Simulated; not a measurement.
```json
{"subject": "Lattice dynamics of BaThO3 (Pm-3m)", "lattice_ang": [[4.48, 0.0, 0.0], [0.0, 4.48, 0.0], [0.0, 0.0, 4.48]], "atoms": [["Ba", 0.0, 0.0, 0.0], ["Th", 0.5, 0.5, 0.5], ["O", 0.5, 0.5, 0.0], ["O", 0.0, 0.5, 0.5], ["O", 0.5, 0.0, 0.5]], "method": "DFT PBEsol, scalar-relativistic, plane waves, PAW", "program": "unnamed code", "settings_of_one_run": "cutoff 420 eV, 8×8×8 k-mesh, 4×4×4 q-mesh, fixed occupations, PAW set soft 2", "cost": "6 runs, 10 min in all on 8 threads of Arm Neoverse V1, shared host (the runs of this entry)", "notes": "The database entry behind the starting cell is an old determination (1934). The program’s warnings: vibrations at or below zero. The volume was held at that of the database entry and not relaxed, so the modes belong to a cell under 5.46 GPa at this level. Spin-orbit coupling is left out, which can matter for the heavy elements here. With the macroscopic field of the longitudinal modes the top of the zone-centre spectrum lies at 692 cm⁻¹, against 537 cm⁻¹ without it. These are harmonic frequencies at zero temperature: anharmonic shifts, linewidths and thermal expansion are left out.", "results": {"space_group_within_0p01_a": "Pm-3m", "volume_per_atom": "18.0 Å³", "gap_on_the_k_mesh": "2.90 eV", "highest_optical_mode_at_the_zone_centre_no_lo_to_term": "537 cm⁻¹", "top_of_the_zone_centre_spectrum_with_the_field": "692 cm⁻¹", "lowest_optical_zone_centre_mode": "-133 cm⁻¹", "mean_high_frequency_dielectric_constant": "4.40", "largest_born_charge_third_of_the_trace": "5.03 e", "lowest_mode_on_the_q_mesh_acoustic_modes_at_gamma_apart": "-208 cm⁻¹", "highest_frequency_on_the_path_or_at_a_solved_wavevector": "813 cm⁻¹", "imaginary_modes_on_the_4x4x4_q_mesh": "yes"}}
```

[Logs are printed without paths, hosts, clocks, repeated set-up lines and the standing remarks that a program may print on its own settings, such as how far it seeks lower states.]

[Hosts, paths, dates, database ids (printed as entryN), source tags and the programs' standing remarks are cut or masked in the printed files.]
